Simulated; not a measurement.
# C_Al (+1) in a 72-atom cell of AlN (P6_3mc), part 2 of 2

One charge state (+1) of a substitutional impurity in AlN (P6_3mc), run in a cell of 72 host atoms with 1 Al taken out and 1 C put in.

Plane-wave PAW DFT, r2SCAN; relaxation and single points of a defect supercell at fixed charge in a uniform background.

So far: The starting structure; Relaxation, r2SCAN.

### 2. Relaxation, r2SCAN (continued)

Level of this step: plane-wave PAW DFT, r2SCAN; relaxation of all atoms of a defect supercell at fixed charge in a uniform background; PAW set soft_1.

Step by step:

| step | energy less that of the first step (eV) | largest force component (eV/Å) |
| --- | --- | --- |
| 1 | 0.0000 | 3.7365 |
| 2 | -2.9355 | 3.0594 |
| 3 | -4.5302 | 0.3733 |
| 4 | -4.6133 | 0.5792 |
| 5 | -4.6333 | 0.1137 |
| 6 | -4.6343 | 0.0278 |
| 7 | -4.6344 | 0.0063 |

The atoms that moved most (Å, from the sites as typed, ahead of the random displacement, the mean shift of all atoms taken out):

| atom | dx | dy | dz | length |
| --- | --- | --- | --- | --- |
| N40 | 0.002 | -0.001 | -0.308 | 0.308 |
| N35 | -0.250 | 0.144 | 0.091 | 0.303 |
| N43 | -0.005 | -0.288 | 0.090 | 0.301 |
| N11 | 0.247 | 0.148 | 0.090 | 0.301 |
| Al37 | 0.003 | -0.002 | -0.071 | 0.071 |
| Al45 | 0.001 | 0.004 | -0.070 | 0.070 |
| Al13 | -0.003 | -0.002 | -0.070 | 0.070 |
| N39 | -0.019 | 0.011 | -0.063 | 0.066 |

The largest force component ends at 0.0063 eV/Å, within the tolerance of 0.02 eV/Å. The energy fell by 4.63 eV, counted from the randomly displaced start.

Neighbours of C34 at the end:

| atom | distance (Å) |
| --- | --- |
| N40 | 1.559 |
| N35 | 1.595 |
| N43 | 1.597 |
| N11 | 1.598 |
| Al37 | 2.986 |
| Al45 | 2.987 |
| Al13 | 2.988 |
| Al33 | 3.047 |
| Al41 | 3.047 |
| Al9 | 3.048 |
| Al42 | 3.078 |
| Al58 | 3.078 |
| Al26 | 3.078 |
| Al10 | 3.078 |
| Al66 | 3.078 |
| Al2 | 3.079 |

### 3. Levels and charges at this geometry

Defect states can disperse in a cell of this size, so the energy is taken again at a 2×2×2 shifted mesh, on the relaxed structure. This run also reports how far each state near the gap is spread.

The sampling is now a 2×2×2 shifted mesh.

Input file qp1.point/input.yaml:

```yaml
crystal:
  checkpoint: "../qp1.relax.run"
  host: checkpoint
total_charge: 1
basis:
  ecutwfc: 500
  xc_grid: 2
hamiltonian:
  xc: r2scan
  pseudopotentials: { kind: paw, paw: { folder: soft_1 } }
kpoints:
  mp_grid: { grid: [2, 2, 2], shift: [0.5, 0.5, 0.5] }
scf:
  occupations: { method: fermi_dirac, width: 0.01 }
  max_iter: 60
output:
  forces: true
  eigenvalues: true
  charged_corrections:
    epsilon: [4.49, 4.49, 4.72]
    static_epsilon: [8.15, 8.15, 9.65]
    defect_position: [0.444444, 0.555556, 0.499602]
  eigenstates: { localisation: true }
  populations: true
  band_densities: [{ bands: [v1, v1] }, { bands: [c1, c1] }]
  write_density: true
  write_potential: true
  volumetric_format: npy
  elf: true
checkpoint:
  read: "../qp1.relax.run"
  write: "../qp1.point.run"
  compress: false
  write_wavefunctions: false
  write_every: 100000
```

Started as:

```sh
$ dft run input.yaml --threads 4 --pin off --max-ram 7536MiB --backend cpu --events-out ev --progress --plain --runs-dir out
```

Numbers of over 12 decimals in the logs are rounded to 6 here.

Log:

```text
[...]
crystal.checkpoint: the structure is that of <dir>, a `relax` run, at its step 7: its result, under r2scan at a charge of 1 e; 72 atoms read, 0 with a starting moment; crystal.structure_sha256 for this input is
[...]
Crystal: 72 atoms, lattice volume = 748.907 Å³
Basis set: ecut = 500 eV, 18913 PW (Γ), exchange–correlation on 144×144×150 points (8 copies of the dense FFT grid, shifted against one another)
Bands: 216, of which v1, the nominal top of the filled ones, is band 144 counted from 1 (143 counted from 0)
Symmetry: 1 space group operations
[...]
k-points: 4 of 8 (time reversal used)
[...]
SCF iter   6: F=-33138.730711 eV  HF=-33138.730711 eV  |F-HF|=5.08e-8  |Δ(HF+E_count)|=   3.89e-8  Δρ=3.70e-6  dr2=9.07e-8  dr2_τ=1.74e-8  ethr=3.47e-11  ⟨swp⟩=13.5  Hψ=6320  notcnv=0
SCF 1 converged in 6 iterations: F = -33138.730711 eV  dr2 = 9.07e-8
[...]
SCF converged after 6 iterations
Free energy (F): -33138.730711 eV
[...]
Internal energy: -33138.730711 eV  (E = F + TS)
E sigma→0 (E₀):  -33138.730711 eV
Fermi energy:    9.078907 eV
[...]
--- Forces (eV/Å), atoms counted from 1 ---
  atom   1  Al     0.03136479    -0.01513386    -0.01795900
  atom   2  Al    -0.02732118     0.02535599    -0.02583194
  [... 8 atoms left out ...]
  atom  11  N      0.04855223    -0.07561481     0.05123539
  [... 1 atom left out ...]
  atom  13  Al     0.01779868    -0.01736256    -0.02827644
  [... 19 atoms left out ...]
  atom  33  Al     0.02654156    -0.01620600    -0.02882861
  atom  34  C     -0.03683920     0.01429033    -0.02025289
  atom  35  N     -0.01181414     0.01072256     0.02881555
  [... 1 atom left out ...]
  atom  37  Al     0.03151672    -0.02092044    -0.02315158
  [... 2 atoms left out ...]
  atom  40  N     -0.03232929     0.01601125    -0.02744295
  atom  41  Al     0.02365482    -0.01955459    -0.02478957
  [... 1 atom left out ...]
  atom  43  N      0.09126679    -0.00343461     0.04351633
  [... 1 atom left out ...]
  atom  45  Al     0.02340566    -0.00692834    -0.02352560
  [... 27 atoms left out ...]
  max |Σ_I F_I| component: 2.96e-2 eV/Å
[...]
F Makov-Payne    = n/a  (the rows are of the electrons' constant alone; dft place-levels tells what screens the charge)
[...]
--- Band table (eV) ---
[...]
[... further k-points left out ...]
--- Löwdin populations: 72 sites ---
  site symbol       q [e]
     0     Al      1.8588
     1     Al      1.8665
  [... 8 atoms left out ...]
    10      N      5.7508
  [... 1 atom left out ...]
    12     Al      1.8657
  [... 19 atoms left out ...]
    32     Al      1.8734
    33      C      3.5569
    34      N      5.7500
  [... 1 atom left out ...]
    36     Al      1.8662
  [... 2 atoms left out ...]
    39      N      5.7569
    40     Al      1.8733
  [... 1 atom left out ...]
    42      N      5.7505
  [... 1 atom left out ...]
    44     Al      1.8657
  [... 27 atoms left out ...]
  spilling = 0.008174 (of n_electrons = 288.000000)
--- Band densities, each state counted as filled ---
  window                                       electrons  max residual (eV)  cut levels
  bands: [v1, v1]                               2.000000             2.8e-9           0
  bands: [c1, c1]                               2.000000             1.0e-4           0
```

The job ended after 43 s (4 threads of Intel Xeon Platinum 8375C at 2.90GHz (Ice Lake), shared host; peak memory 4 GiB).

Under r2SCAN at a 2×2×2 shifted mesh the largest force component on this structure is 0.09 eV/Å.

States next to the filling edge at the first k-point, on the run's own zero (eigenstates.tsv). The participation number counts the atoms that a state is spread over, of 72; bands count from 0.

| spin | band | energy (eV) | occupation | participation | largest share on | share |
| --- | --- | --- | --- | --- | --- | --- |
| both | 138 | 6.307 | 2.00 | 42.5 | N15 | 0.04 |
| both | 139 | 6.334 | 2.00 | 42.2 | N39 | 0.05 |
| both | 140 | 6.474 | 2.00 | 37.0 | N36 | 0.06 |
| both | 141 | 6.513 | 2.00 | 43.1 | N7 | 0.04 |
| both | 142 | 6.543 | 2.00 | 38.0 | N23 | 0.04 |
| both | 143 | 6.649 | 2.00 | 43.2 | N52 | 0.04 |
| both | 144 | 11.859 | 0.00 | 24.1 | C34 | 0.11 |
| both | 145 | 12.298 | 0.00 | 35.3 | C34 | 0.09 |
| both | 146 | 12.652 | 0.00 | 42.2 | C34 | 0.07 |
| both | 147 | 12.847 | 0.00 | 52.0 | Al9 | 0.05 |
| both | 148 | 12.970 | 0.00 | 60.9 | C34 | 0.03 |

Under r2SCAN at the first k-point of a 2×2×2 shifted mesh, the highest filled state is spread over 43 of 72 atoms, and the lowest empty one, 5.21 eV above it, is spread over 24 of 72 atoms.

Löwdin populations of the atoms near the centre, and their excess over far atoms of the same element, which can also hold differences between inequivalent host sites (the log counts sites from 0):

| atom | distance from the centre (Å) | electrons | excess |
| --- | --- | --- | --- |
| C34 | 0.04 | 3.557 | - |
| N35 | 1.58 | 5.750 | -0.306 |
| N43 | 1.58 | 5.751 | -0.305 |
| N11 | 1.59 | 5.751 | -0.305 |
| N40 | 1.59 | 5.757 | -0.299 |
| Al37 | 3.01 | 1.866 | 0.007 |
| Al45 | 3.01 | 1.866 | 0.006 |
| Al33 | 3.02 | 1.873 | 0.014 |

Smooth density of the highest filled band in the ac plane at fractional y = 0.556, through the centre, with atoms of Al and N and C within 0.45 Å of it.

Ten steps, logarithmic in the rise over the least value, from '_' (0.01 × 1e-2 Å⁻³) to '@' (4.95 × 1e-2 Å⁻³), each cell a mean:
```
::..____..::------::..____::------::..______::------
..______..::----::..______..::--::....____..::----::
::..______..::::::..______....::::..________..------
..__________..::....________..::..____________::--::
..::====--..____..________________..::====--::__....
--++####**==..__..::::--::::..____::++##%%**==::__..
--**@@@@##==::__..--++**++==::..__--++%%@@%%++--....
--**%%@@##--..__::==**####**--..__::++%%@@%%++::__..
--**%%@@##--..__..==**%%%%**--..__::++%%@@%%++::____
::==****++::______::++****==..____..==**##**--..____
....----::__......__::====..__....__..----::....::..
::..______..::----::..::::::::----::..______::------
::..______::------::....::::::----::..______::------
..________..----==::..____::----::..________..::::::
::________..::====--..__..::--==--..________..::----
..____..____..::::::______..::::::______..____::--::
..::--==--..____....::::::..______..::====--..__....
::++####**--..__..--++****==::__..::==##%%**==::____
--++%%@@##==..__::==**%%%%**--..__::++%%@@##++::....
::++%%%%**--..__..==**%%%%++--____::++%%@@##==::____
::++%%%%**--..__..--**%%%%++::____::++##%%##==..____
..--++**++::______::++**++==..____..==++**++::______
....::--::____......::----..________..----::__..::::
::..______..::::::::______..::::::..________::------
```
Columns run along a (9.3 Å), rows up along c (10.0 Å). Atoms in or near the plane, at fractional coordinates: Al at (0.12, 0.50), N at (0.11, 0.19), Al at (0.11, 0.00), N at (0.11, 0.69), C at (0.44, 0.50), N at (0.44, 0.19), Al at (0.44, 0.00), N at (0.44, 0.66), Al at (0.78, 0.50), N at (0.77, 0.19), Al at (0.78, 0.00), N at (0.78, 0.69).

Smooth density of the lowest empty band in the ac plane at fractional y = 0.556, through the centre, with atoms of Al and N and C within 0.45 Å of it.

Ten steps, logarithmic in the rise over the least value, from '_' (0.00 Å⁻³) to '@' (0.22 Å⁻³), each cell a mean:
```
____________________________________________________
____________________________________________________
____________________..::....________________________
________________..::::--::::....____________________
____________....::----------::....__________________
____________....::::------::::....__________________
________________......::......______________________
__..::..__________..::::::::..__________....________
____....______....::--====--......______..__________
____________..........::::..........________________
__________....::..::++++**++::..::..________________
__________..::--::==##%%@@##--::--::..______________
....::::..__--==--==%%@@@@##--====::__............__
..::--==--..::----::**%%##++..==--....------..______
..::--==--..__::::__::----....::::__::------..______
__..::::::..____..__________....____..::::..________
____________________________________________________
__..::::..____________..______________..::::..______
__::====--..________..::::__________..--==--..______
__..::::..____________..____________....::..________
____....________________________________....________
__......______________________________........______
__..______________________________________....______
____________________________________________________
```
Columns run along a (9.3 Å), rows up along c (10.0 Å). Atoms in or near the plane, at fractional coordinates: Al at (0.12, 0.50), N at (0.11, 0.19), Al at (0.11, 0.00), N at (0.11, 0.69), C at (0.44, 0.50), N at (0.44, 0.19), Al at (0.44, 0.00), N at (0.44, 0.66), Al at (0.78, 0.50), N at (0.77, 0.19), Al at (0.78, 0.00), N at (0.78, 0.69).

Valence density in the ac plane at fractional y = 0.556, through the centre, with atoms of Al and N and C within 0.45 Å of it. It is the smooth field of the valence electrons, not physical close to the nuclei.

Values in e/Å³, 13 rows by 16 columns, each cell a mean:
```
0.3 0.1 0.1 0.4 0.5 0.4 0.2 0.1 0.3 0.5 0.5 0.2 0.1 0.2 0.4 0.5
0.2 0.1 0.1 0.2 0.3 0.2 0.1 0.1 0.2 0.3 0.3 0.1 0.1 0.1 0.2 0.3
0.2 0.4 0.3 0.2 0.1 0.1 0.1 0.1 0.1 0.1 0.1 0.3 0.4 0.3 0.2 0.1
0.7 2.4 2.3 0.6 0.2 0.3 1.1 1.5 0.7 0.2 0.3 1.2 2.7 1.7 0.4 0.2
0.5 2.1 1.9 0.5 0.1 0.4 2.1 2.9 1.1 0.2 0.2 1.0 2.3 1.3 0.3 0.1
0.2 0.3 0.3 0.2 0.1 0.2 1.0 1.4 0.5 0.2 0.1 0.2 0.3 0.3 0.1 0.1
0.3 0.1 0.1 0.3 0.5 0.7 1.2 1.3 0.9 0.6 0.4 0.2 0.1 0.2 0.3 0.4
0.3 0.1 0.1 0.3 0.5 0.5 0.4 0.4 0.4 0.6 0.4 0.2 0.1 0.2 0.4 0.4
0.1 0.1 0.1 0.1 0.2 0.2 0.1 0.1 0.1 0.2 0.2 0.1 0.1 0.1 0.1 0.2
0.4 1.3 1.2 0.4 0.2 0.3 0.8 1.2 0.5 0.2 0.2 0.7 1.4 0.9 0.2 0.2
0.7 2.8 2.7 0.7 0.2 0.5 2.2 3.2 1.2 0.2 0.3 1.5 3.2 1.8 0.3 0.2
0.3 0.8 0.8 0.3 0.1 0.2 0.8 1.1 0.4 0.1 0.1 0.4 0.9 0.5 0.1 0.1
0.2 0.1 0.1 0.2 0.2 0.2 0.1 0.1 0.2 0.2 0.2 0.1 0.1 0.1 0.2 0.2
```
Columns run along a (9.3 Å), rows up along c (10.0 Å). Atoms in or near the plane, at fractional coordinates: Al at (0.12, 0.50), N at (0.11, 0.19), Al at (0.11, 0.00), N at (0.11, 0.69), C at (0.44, 0.50), N at (0.44, 0.19), Al at (0.44, 0.00), N at (0.44, 0.66), Al at (0.78, 0.50), N at (0.77, 0.19), Al at (0.78, 0.00), N at (0.78, 0.69).

From the caveats of place-levels on the r2SCAN run of this state at a 2×2×2 shifted mesh, each cut to its opening words:

- charge +1: it parts from the run at its places by a charge that spreads by about 1.9 Å along one vector (1.4 Å or more is wide), by its potential at epsilon [4.49, 4.49, [...]
- charge +1: its displacements don't fall off away from the defect: farther atoms stand 0.012 Å off the host's places

### 4. Outcome

```
charge                                                                 : +1
total moment                                                           : none, the run has no spin polarisation
energy gained in the first finished relaxation of this state as set up : 4.63 eV, from the randomly displaced start
largest displacement from the ideal sites                              : 0.31 Å
neighbours of C34                                                      : N 1.56, N 1.60, N 1.60, N 1.60, Al 2.99, Al 2.99, Al 2.99, Al 3.05, Al 3.05 Å
move of C34 off its site                                               : 0.03 Å
highest filled state at the first k-point                              : spread over 43 of 72 atoms
lowest empty state at the first k-point                                : 5.21 eV above it, spread over 24 of 72 atoms
```

What this shows: At charge +1 the cell relaxes by 4.63 eV from its start (a figure that depends in part on that start) in its first finished relaxation; after the last one (r2SCAN) atoms stand up to 0.31 Å from the ideal sites; at the first k-point the highest filled state is spread over 43 of 72 atoms and the lowest empty one lies 5.21 eV above it. place-levels (r2SCAN) holds charge +1 at 0 μB, and puts (+1/0) at 3.06 eV above the valence top, with a gap of 4.88 eV. The energy fell by 4.634 eV from the randomly displaced start; against the sites as typed, N40 ends farthest off, by 0.31 Å, once the mean shift is taken out. Against a neutral run at the same places, place-levels reads the difference in charge as wide (1.90 Å where it is widest against the cell, wide from 1.40 Å); the carrier so read can be that of either run. Keep in mind: r2SCAN makes the gap too small and tends to spread out bound carriers.

[Logs are printed without paths, hosts, clocks, repeated set-up lines and the standing remarks that a program may print on its own settings, such as how far it seeks lower states.]

[Hosts, paths, dates, database ids (printed as entryN), source tags and the programs' standing remarks are cut or masked in the printed files.]

[A defect's name tells the site on which it was built; relaxed atoms can leave that site.]

[For some hosts the program warned that the k-mesh of the response run may be too coarse for force constants and the static dielectric constant; such warnings are not shown here.]
